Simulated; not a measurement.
## Charge state −1 of N_i (6-fold void) in Al3GaN4 (Pm)

Aim: the structure, spin and electronic states of N_i (6-fold void) in Al3GaN4 (Pm) with charge −1. The model is a cell of 96 host atoms with 1 N put in.

Main program and level: unnamed code; plane-wave PAW DFT, PBEsol; relaxation and single points of a defect supercell at fixed charge in a uniform background.

## Step 1: The starting structure

The cell holds 97 atoms: 36 Al, 12 Ga and 49 N. Its edges and angles: a = 10.087 Å, b = 9.390 Å, c = 10.836 Å, α = 90.0°, β = 90.0°, γ = 90.0°. It derives from Al3GaN4 (space group Pm). Nearest the centre at fractional (0.409, 0.288, 0.022): N97 at 0.00 Å, Al58 at 1.86 Å, Al67 at 1.86 Å, N24 at 1.86 Å, N15 at 1.86 Å, N54 at 2.03 Å, Al1 at 2.07 Å, Al74 at 2.47 Å. The cell carries charge −1.

The host's dielectric constants go in as inputs: (4.99, 4.79, 4.80) for the electrons alone, (9.98, 8.63, 8.67) with the ions, from a response run on this crystal (DFPT, PBEsol) at that run's own cell.

The cell's shortest repeat is 9.4 Å.

## Step 2: Geometry, PBEsol

Each atom starts 0.05 Å or so off its site in a random direction. Forces are taken at one point at (¼, ¼, ¼). The cell holds 1 electron more than the neutral one, with a uniform background that keeps it neutral on the whole.

The input, qm1.relax/input.yaml:

```yaml
crystal:
  lattice:
    - [5.04346018, 0.0, 0.00012639]
    - [0.0, 3.13005226, 0.0]
    - [-0.00322408, 0.0, 5.41800952]
  atoms:
    - { symbol: Al, position: [0.50022857, 0.5, 0.16733093] }
    - { symbol: Al, position: [0.00091951, 0.5, 0.83480524] }
    - { symbol: Al, position: [0.00108727, 0.0, 0.33169215] }
    - { symbol: Ga, position: [0.49941951, 0.0, 0.66620202] }
    - { symbol: "N", position: [0.11117457, 0.0, 0.66632662] }
    - { symbol: "N", position: [0.12245535, 0.5, 0.16715505] }
    - { symbol: "N", position: [0.6251239, 0.5, 0.84019356] }
    - { symbol: "N", position: [0.62319033, 0.0, 0.32629544] }
  supercell: [2, 3, 2]
  defects:
    - { interstitial: { symbol: "N", position: [0.408744, 0.288057, 0.022429] } }
total_charge: -1
basis:
  ecutwfc: 420
  xc_grid: 2
hamiltonian:
  xc: pbesol
kpoints:
  mp_grid: { grid: [1, 1, 1], shift: [0.25, 0.25, 0.25] }
scf:
  occupations: { method: fixed }
  max_iter: 100
output:
  forces: true
  charged_corrections: { epsilon: [4.99, 4.79, 4.8], static_epsilon: [9.98, 8.63, 8.67] }
relax:
  f_tol: 0.02
  max_steps: 80
  random_displacement: { amplitude: 0.05, seed: 6009 }
checkpoint:
  write: "../qm1.relax.run"
  compress: false
  write_wavefunctions: true
  write_every: 100000
```

Run with:

```bash
$ dft run input.yaml --threads 4 --pin off --max-ram 14131MiB --backend cpu --events-out ev --progress --plain --runs-dir out
```

Numbers of over 12 decimals in the logs are rounded to 6 here.

The program printed:

```text
[... repeated set-up lines and file paths are left out, and long positions are rounded to six places ...]
Engine: dft, x86_64-unknown-linux-gnu
Pseudopotentials: kind: paw
Pseudopotential: Al, paw, valence charge 3, recommended cutoff 420 eV (normal), Al.paw
Pseudopotential: Ga, paw, valence charge 13, recommended cutoff 420 eV (normal), Ga.paw
Pseudopotential: N, paw, valence charge 5, recommended cutoff 420 eV (normal), N.paw
Functional definition: PBEsol
  exchange = pbesol_x
  correlation = pbesol_c
Crystal: 97 atoms, lattice volume = 1026.364 Å³
Basis set: ecut = 420 eV, 20007 PW (Γ), exchange–correlation on 144×128×150 points (8 copies of the dense FFT grid, shifted against one another)
Bands: 352, of which v1, the nominal top of the filled ones, is band 255 counted from 1 (254 counted from 0)
Symmetry: 1 space group operations
k-points: 1
Non-local potential: Al, projectors of the file, l = 0: 2, l = 1: 2, l = 2: 1
Non-local potential: Ga, projectors of the file, l = 0: 2, l = 1: 2, l = 2: 3, l = 3: 1
Non-local potential: N, projectors of the file, l = 0: 2, l = 1: 2, l = 2: 1
PAW form: soft (Blöchl's): semilocal exchange-correlation on the pseudo side does not see the compensation charge
PAW frozen core: Al, regenerated for the run's functional, and the local potential with it (the file was generated under x = pbe(κ = 0.804, μ = 0.219515), c = pbe(β = 0.066725))
PAW frozen core: Ga, regenerated for the run's functional, and the local potential with it (the file was generated under x = pbe(κ = 0.804, μ = 0.219515), c = pbe(β = 0.066725))
PAW frozen core: N, regenerated for the run's functional, and the local potential with it (the file was generated under x = pbe(κ = 0.804, μ = 0.219515), c = pbe(β = 0.066725))
PAW one-centre angular grid: Al, 110 points (default); XC on 64 Gauss nodes
PAW one-centre angular grid: Ga, 590 points (default); XC on 64 Gauss nodes
PAW one-centre angular grid: N, 110 points (default); XC on 64 Gauss nodes
Initial density: superposition of atomic densities (neutral atoms scaled as one to the charged cell's electrons: chi_scale 0, normalization atom), corrected by the library's trained network
Initial wavefunctions: pseudopotential atomic-orbital guess
Functional: x = pbesol(κ = 0.804, μ = 0.123457), c = pbesol(β = 0.046)
SCF iter   1: F=—  HF=-82446.177777 eV  |F-HF|=—  |Δ(HF+E_count)|=         —  Δρ=2.05e-2  dr2=4.94e0  ethr=1.77e-3  ⟨swp⟩=5.0  Hψ=1171  notcnv=0  defer=95
preconditioner: auto → Resta (q_TF=auto, 2.428 Å⁻¹)  ε∞=4.3  [insulator: Δε(μ)=0.290 eV  Ē_g=14.510 eV  n_scr=252 (ndim 8)  ℏωp=26.2 eV  f_vac=0.000  ε∞_Penn≈4.3]
SCF iter   2: F=—  HF=-82445.041535 eV  |F-HF|=—  |Δ(HF+E_count)|=    1.14e0  Δρ=1.20e-2  dr2=9.87e-1  ethr=9.69e-4  ⟨swp⟩=3.0  Hψ=510  notcnv=0  defer=95
SCF iter   3: F=—  HF=-82445.120987 eV  |F-HF|=—  |Δ(HF+E_count)|=   7.95e-2  Δρ=1.66e-2  dr2=2.02e0  ethr=1.93e-4  ⟨swp⟩=3.0  Hψ=618  notcnv=0  defer=95
SCF iter   4: F=—  HF=-82444.935195 eV  |F-HF|=—  |Δ(HF+E_count)|=   1.86e-1  Δρ=5.19e-3  dr2=1.59e-1  ethr=1.93e-4  ⟨swp⟩=2.0  Hψ=408  notcnv=0  defer=94
SCF iter   5: F=—  HF=-82444.927012 eV  |F-HF|=—  |Δ(HF+E_count)|=   8.18e-3  Δρ=1.04e-2  dr2=5.08e-1  ethr=3.12e-5  ⟨swp⟩=2.0  Hψ=617  notcnv=0  defer=95  recentre
SCF iter   6: F=—  HF=-82444.907353 eV  |F-HF|=—  |Δ(HF+E_count)|=   1.97e-2  Δρ=2.15e-3  dr2=2.62e-2  ethr=3.12e-5  ⟨swp⟩=2.0  Hψ=407  notcnv=0  defer=94
SCF iter   7: F=—  HF=-82444.904786 eV  |F-HF|=—  |Δ(HF+E_count)|=   2.57e-3  Δρ=1.01e-3  dr2=7.10e-3  ethr=5.14e-6  ⟨swp⟩=2.0  Hψ=263  notcnv=0  defer=95
SCF iter   8: F=—  HF=-82444.904226 eV  |F-HF|=—  |Δ(HF+E_count)|=   5.61e-4  Δρ=2.08e-3  dr2=2.41e-2  ethr=1.39e-6  ⟨swp⟩=2.0  Hψ=407  notcnv=0  defer=93
SCF iter   9: F=—  HF=-82444.903804 eV  |F-HF|=—  |Δ(HF+E_count)|=   4.22e-4  Δρ=1.43e-3  dr2=1.13e-2  ethr=1.39e-6  ⟨swp⟩=2.0  Hψ=515  notcnv=0  defer=93
SCF iter  10: F=—  HF=-82444.903465 eV  |F-HF|=—  |Δ(HF+E_count)|=   3.39e-4  Δρ=4.94e-4  dr2=1.33e-3  ethr=1.39e-6  ⟨swp⟩=1.0  Hψ=259  notcnv=0  defer=93
SCF iter  11: F=—  HF=-82444.903422 eV  |F-HF|=—  |Δ(HF+E_count)|=   4.34e-5  Δρ=1.19e-4  dr2=7.78e-5  ethr=2.61e-7  ⟨swp⟩=1.0  Hψ=352  notcnv=0  defer=93
SCF iter  12: F=-82444.903419 eV  HF=-82444.903420 eV  |F-HF|=5.74e-7  |Δ(HF+E_count)|=   1.95e-6  Δρ=1.45e-5  dr2=1.20e-6  ethr=1.96e-9  ⟨swp⟩=3.0  Hψ=871  notcnv=0
SCF 1 converged in 12 iterations: F = -82444.903419 eV  dr2 = 1.20e-6
  greatest PAW one-centre occupation: 0.996 electrons in one spin orbital (limit 2), on the Ga atom at site 19 (counted from 0), in its partial waves of l = 2
relax step   1: F+E_penalty+E_count = -82444.90341927 eV  Δ(F+E_penalty+E_count) = +0.000e0 eV  max|allowed force component| = 4.075e0 eV/Å  Δτ_max = 0.0000 Å  (12 SCF iters, dr2 threshold 1.00e-5 eV, accepted)
[... the SCF cycles and remarks between the steps are left out from here to the last step ...]
relax step   2: F+E_penalty+E_count = -82448.40788009 eV  Δ(F+E_penalty+E_count) = -3.504e0 eV  max|allowed force component| = 2.768e0 eV/Å  Δτ_max = 0.1570 Å  (7 SCF iters, dr2 threshold 1.00e-4 eV, accepted)
relax step   3: F+E_penalty+E_count = -82449.76575272 eV  Δ(F+E_penalty+E_count) = -1.358e0 eV  max|allowed force component| = 1.863e0 eV/Å  Δτ_max = 0.1953 Å  (7 SCF iters, dr2 threshold 1.00e-4 eV, accepted)
relax step   4: F+E_penalty+E_count = -82450.05942268 eV  Δ(F+E_penalty+E_count) = -2.937e-1 eV  max|allowed force component| = 9.029e-1 eV/Å  Δτ_max = 0.0769 Å  (6 SCF iters, dr2 threshold 1.00e-4 eV, accepted)
relax step   5: F+E_penalty+E_count = -82450.46584572 eV  Δ(F+E_penalty+E_count) = -4.064e-1 eV  max|allowed force component| = 2.244e0 eV/Å  Δτ_max = 0.2000 Å  (7 SCF iters, dr2 threshold 1.00e-4 eV, accepted)
relax step   6: F+E_penalty+E_count = -82450.99205667 eV  Δ(F+E_penalty+E_count) = -5.262e-1 eV  max|allowed force component| = 2.578e0 eV/Å  Δτ_max = 0.1945 Å  (6 SCF iters, dr2 threshold 1.00e-4 eV, accepted)
relax step   7: F+E_penalty+E_count = -82451.58839073 eV  Δ(F+E_penalty+E_count) = -5.963e-1 eV  max|allowed force component| = 1.581e0 eV/Å  Δτ_max = 0.1960 Å  (6 SCF iters, dr2 threshold 1.00e-4 eV, accepted)
relax step   8: F+E_penalty+E_count = -82451.99192048 eV  Δ(F+E_penalty+E_count) = -4.035e-1 eV  max|allowed force component| = 1.759e0 eV/Å  Δτ_max = 0.1469 Å  (5 SCF iters, dr2 threshold 1.00e-4 eV, accepted)
relax step   9: F+E_penalty+E_count = -82452.35666638 eV  Δ(F+E_penalty+E_count) = -3.647e-1 eV  max|allowed force component| = 9.370e-1 eV/Å  Δτ_max = 0.2000 Å  (5 SCF iters, dr2 threshold 1.00e-4 eV, accepted)
relax step  10: F+E_penalty+E_count = -82452.58096026 eV  Δ(F+E_penalty+E_count) = -2.243e-1 eV  max|allowed force component| = 3.966e-1 eV/Å  Δτ_max = 0.2000 Å  (6 SCF iters, dr2 threshold 1.00e-4 eV, accepted)
relax step  11: F+E_penalty+E_count = -82452.57301488 eV  Δ(F+E_penalty+E_count) = +7.945e-3 eV  max|allowed force component| = 1.010e0 eV/Å  Δτ_max = 0.1556 Å  (6 SCF iters, dr2 threshold 2.82e-5 eV, rejected (line search))
relax step  12: F+E_penalty+E_count = -82452.62285637 eV  Δ(F+E_penalty+E_count) = -4.190e-2 eV  max|allowed force component| = 1.472e-1 eV/Å  Δτ_max = 0.0778 Å  (8 SCF iters, accepted)
relax step  13: F+E_penalty+E_count = -82452.63912777 eV  Δ(F+E_penalty+E_count) = -1.627e-2 eV  max|allowed force component| = 1.432e-1 eV/Å  Δτ_max = 0.1000 Å  (6 SCF iters, dr2 threshold 2.99e-6 eV, accepted)
relax step  14: F+E_penalty+E_count = -82452.63473928 eV  Δ(F+E_penalty+E_count) = +4.388e-3 eV  max|allowed force component| = 3.350e-1 eV/Å  Δτ_max = 0.0661 Å  (6 SCF iters, dr2 threshold 2.83e-6 eV, rejected (line search))
relax step  15: F+E_penalty+E_count = -82452.63999938 eV  Δ(F+E_penalty+E_count) = -8.716e-4 eV  max|allowed force component| = 1.201e-1 eV/Å  Δτ_max = 0.0330 Å  (7 SCF iters, accepted)
relax step  16: F+E_penalty+E_count = -82452.64230353 eV  Δ(F+E_penalty+E_count) = -2.304e-3 eV  max|allowed force component| = 1.310e-1 eV/Å  Δτ_max = 0.0133 Å  (4 SCF iters, dr2 threshold 1.02e-5 eV, accepted)
relax step  17: F+E_penalty+E_count = -82452.64305105 eV  Δ(F+E_penalty+E_count) = -7.475e-4 eV  max|allowed force component| = 8.069e-3 eV/Å  Δτ_max = 0.0045 Å  (3 SCF iters, dr2 threshold 1.21e-5 eV, accepted)
iter 1 solved again at ethr=2.21e-9 eV; its pass at ethr=3.10e-3 eV (dr2=1.13e-5 eV) is discarded
SCF iter   1: F=—  HF=-82452.645080 eV  |F-HF|=—  |Δ(HF+E_count)|=         —  Δρ=4.51e-5  dr2=1.13e-5  ethr=2.21e-9  ⟨swp⟩=1.0  Hψ=790  notcnv=0  defer=93
SCF iter   2: F=—  HF=-82452.643054 eV  |F-HF|=—  |Δ(HF+E_count)|=   2.03e-3  Δρ=2.41e-5  dr2=3.53e-6  ethr=2.21e-9  ⟨swp⟩=2.0  Hψ=514  notcnv=0  defer=93
SCF iter   3: F=—  HF=-82452.643054 eV  |F-HF|=—  |Δ(HF+E_count)|=   3.79e-7  Δρ=8.70e-6  dr2=7.35e-7  ethr=6.92e-10  ⟨swp⟩=2.0  Hψ=514  notcnv=0  defer=93
SCF iter   4: F=-82452.643053 eV  HF=-82452.643053 eV  |F-HF|=8.43e-9  |Δ(HF+E_count)|=   1.61e-7  Δρ=1.96e-6  dr2=2.86e-8  ethr=1.96e-11  ⟨swp⟩=3.0  Hψ=1126  notcnv=0
SCF 18 converged in 4 iterations: F = -82452.643053 eV  dr2 = 2.86e-8
relax step  18: F+E_penalty+E_count = -82452.64305339 eV  Δ(F+E_penalty+E_count) = -2.343e-6 eV  max|allowed force component| = 8.295e-3 eV/Å  Δτ_max = 0.0000 Å  (4 SCF iters, accepted)
NSCF: frozen V_eff on 1 k-points
the band table was solved once a step of the walk had ended and its energy, with any forces and stress, was formed, with the checks that follow a solve (1650 applications of the Hamiltonian). They found nothing against the state; [...]
SCF converged after 4 iterations
Free energy (F): -82452.643053 eV
Harris-Foulkes:  -82452.643053 eV  (|F-HF|=8.43e-9)
Internal energy: -82452.643053 eV  (E = F + TS)
E sigma→0 (E₀):  -82452.643053 eV
Fermi energy:    9.643413 eV
--- Per-component energies (eV) ---
  E_band       = 316.845130
  E_kinetic    = 8840.021372
  E_local      = -38289.514547  (includes V_loc(G=0)·N_el)
  E_nonlocal   = 7762.084183
  E_hartree    = 16840.042825
  E_xc         = -5232.150755
  E_vxc        = -5571.180161  (∫ρ·V_xc dr)
  E_paw        = -45835.019159  (= ΣΔE_a)
  E_vpaw       = -6104.650216  (= ΣTr[D̂ρ^β])
  E_aug_tail   = 0.003673  (compensation charges beyond the density's cutoff)
  E_ewald      = -26550.532226
  E_core_change = 12.421581  (= ΣΔE_core)
  E_smearing   = -0.000000  (= −TS)
  E_closure    = 0.000000  (closes the sum)
  E_deformation_potential = -17.496685  (in the stress; not in F)
  Σ components = -82452.643053   (vs F -82452.643053, Δ=0.00e0)
--- Forces (eV/Å), atoms counted from 1 ---
  atom   1  Al    -0.00499304    -0.00035046     0.00391110
  atom   2  Al    -0.00201188     0.00010594     0.00050747
  [... 12 atoms left out ...]
  atom  15  N      0.00007906     0.00017623     0.00192413
  [... 8 atoms left out ...]
  atom  24  N      0.00101735    -0.00489302    -0.00388410
  [... 6 atoms left out ...]
  atom  31  N     -0.00110419    -0.00120169     0.00112126
  [... 22 atoms left out ...]
  atom  54  N     -0.00522252    -0.00019635    -0.00167804
  [... 3 atoms left out ...]
  atom  58  Al    -0.00097357    -0.00009392    -0.00235562
  [... 8 atoms left out ...]
  atom  67  Al     0.00216361     0.00492627     0.00754078
  [... 6 atoms left out ...]
  atom  74  Al     0.00314692     0.00631060    -0.00327537
  [... 2 atoms left out ...]
  atom  77  N     -0.00344890    -0.00052174     0.00415634
  [... 19 atoms left out ...]
  atom  97  N      0.00294253     0.00074978    -0.00788431
  max |Σ_I F_I| component: 1.21e-4 eV/Å
--- Charged-cell corrections in eV (Makov–Payne, q = -1.000 e, ε = [9.980, 8.630, 8.670]) ---
  F (periodic)     = -82452.643053  (uncorrected; the corrections below are reported, never added to it)
  E_corr1          = +0.221687  (monopole, q²α_M/2ε̄L, of the cell on which ε is isotropic)
  F Makov-Payne    = -82452.421367  (F + E_corr1; no measured alignment; for a localised charge, not one spread in a band: unchecked)
  no potential alignment in this run, which stands beside a crystal: run the host's input off dft write-host-input, and read the two finished runs by dft place-levels (neither reads a slab, a wire or a sheet, whose cell leaves a vacuum)
--- Band table (eV) ---
  k-point 0: bands = ["-8.8296", "-7.4661", "-7.1417", "-7.0987", [... 344 left out ...] "17.5766", "17.6193", "17.6816", "17.7515"]
--- Relaxed structure (18 steps of the walk, 16 accepted, 0 SCFs on fresh bases) ---
  F+E_penalty+E_count = -82452.64305339 eV   max|allowed force component| = 8.295e-3 eV/Å
  atoms:
    - { symbol: Al, position: [0.252222, 0.167882, 0.100405] }
    - { symbol: Al, position: [0.000742, 0.167986, 0.419043] }
    [... 12 atoms left out ...]
    - { symbol: N, position: [0.240722, 0.167985, 0.891670] }
    [... 8 atoms left out ...]
    - { symbol: N, position: [0.310933, 0.339313, 0.174147] }
    [... 6 atoms left out ...]
    - { symbol: N, position: [0.312579, 0.498796, 0.919856] }
    [... 22 atoms left out ...]
    - { symbol: N, position: [0.578331, 0.167939, 0.092701] }
    [... 3 atoms left out ...]
    - { symbol: Al, position: [0.525865, 0.167988, 0.923008] }
    [... 8 atoms left out ...]
    - { symbol: Al, position: [0.500533, 0.331860, 0.165088] }
    [... 6 atoms left out ...]
    - { symbol: Al, position: [0.501089, 0.496626, 0.917432] }
    [... 2 atoms left out ...]
    - { symbol: N, position: [0.564967, 0.335085, 0.831254] }
    [... 19 atoms left out ...]
    - { symbol: N, position: [0.359295, 0.167774, -0.030038] }
```

The job ended after 2.5 min (4 threads of Intel Xeon Platinum 8488C (Sapphire Rapids), shared host; peak memory 2.3 GiB).

Relaxation path:

```csv
step,energy less that of the first step (eV),largest force component (eV/Å)
1,0.0000,4.0746
2,-3.5045,2.7682
3,-4.8623,1.8631
4,-5.1560,0.9029
5,-5.5624,2.2442
6,-6.0886,2.5777
7,-6.6850,1.5813
8,-7.0885,1.7587
9,-7.4532,0.9370
10,-7.6775,0.3966
11,-7.6696,1.0099
12,-7.7194,0.1472
13,-7.7357,0.1432
14,-7.7313,0.3350
15,-7.7366,0.1201
16,-7.7389,0.1310
17,-7.7396,0.0081
18,-7.7396,0.0083
```

Relaxation steps 11, 14 were tried and not accepted.

The atoms that moved most (Å, from the sites as typed, ahead of the random displacement):

```csv
atom,dx,dy,dz,length
N97,-0.497,-1.130,-0.569,1.359
N15,-0.723,0.012,-0.308,0.786
Al10,0.274,0.011,0.007,0.275
Al58,0.258,0.012,0.061,0.265
Ga28,-0.108,0.136,-0.130,0.217
Ga12,-0.107,-0.113,-0.131,0.203
N54,0.174,0.011,0.099,0.200
Al1,0.023,0.011,0.181,0.183
```

The largest force component ends at 0.0083 eV/Å, within the tolerance of 0.02 eV/Å. The energy fell by 7.74 eV, counted from the randomly displaced start.

Neighbours of N97 at the end:

```csv
atom,distance (Å)
N15,1.466
Al58,1.756
Al1,1.779
N54,2.578
Ga12,2.631
Ga28,2.633
N8,2.780
N24,2.780
```

Among the atoms that came to bonding distance: N15–N97 1.47 Å (from 1.86).

[end of part 1 of 2]

[Logs are printed without paths, hosts, clocks, repeated set-up lines and the standing remarks that a program may print on its own settings, such as how far it seeks lower states.]

[Hosts, paths, dates, database ids (printed as entryN), source tags and the programs' standing remarks are cut or masked in the printed files.]

[A defect's name tells the site on which it was built; relaxed atoms can leave that site.]

[For some hosts the program warned that the k-mesh of the response run may be too coarse for force constants and the static dielectric constant; such warnings are not shown here.]
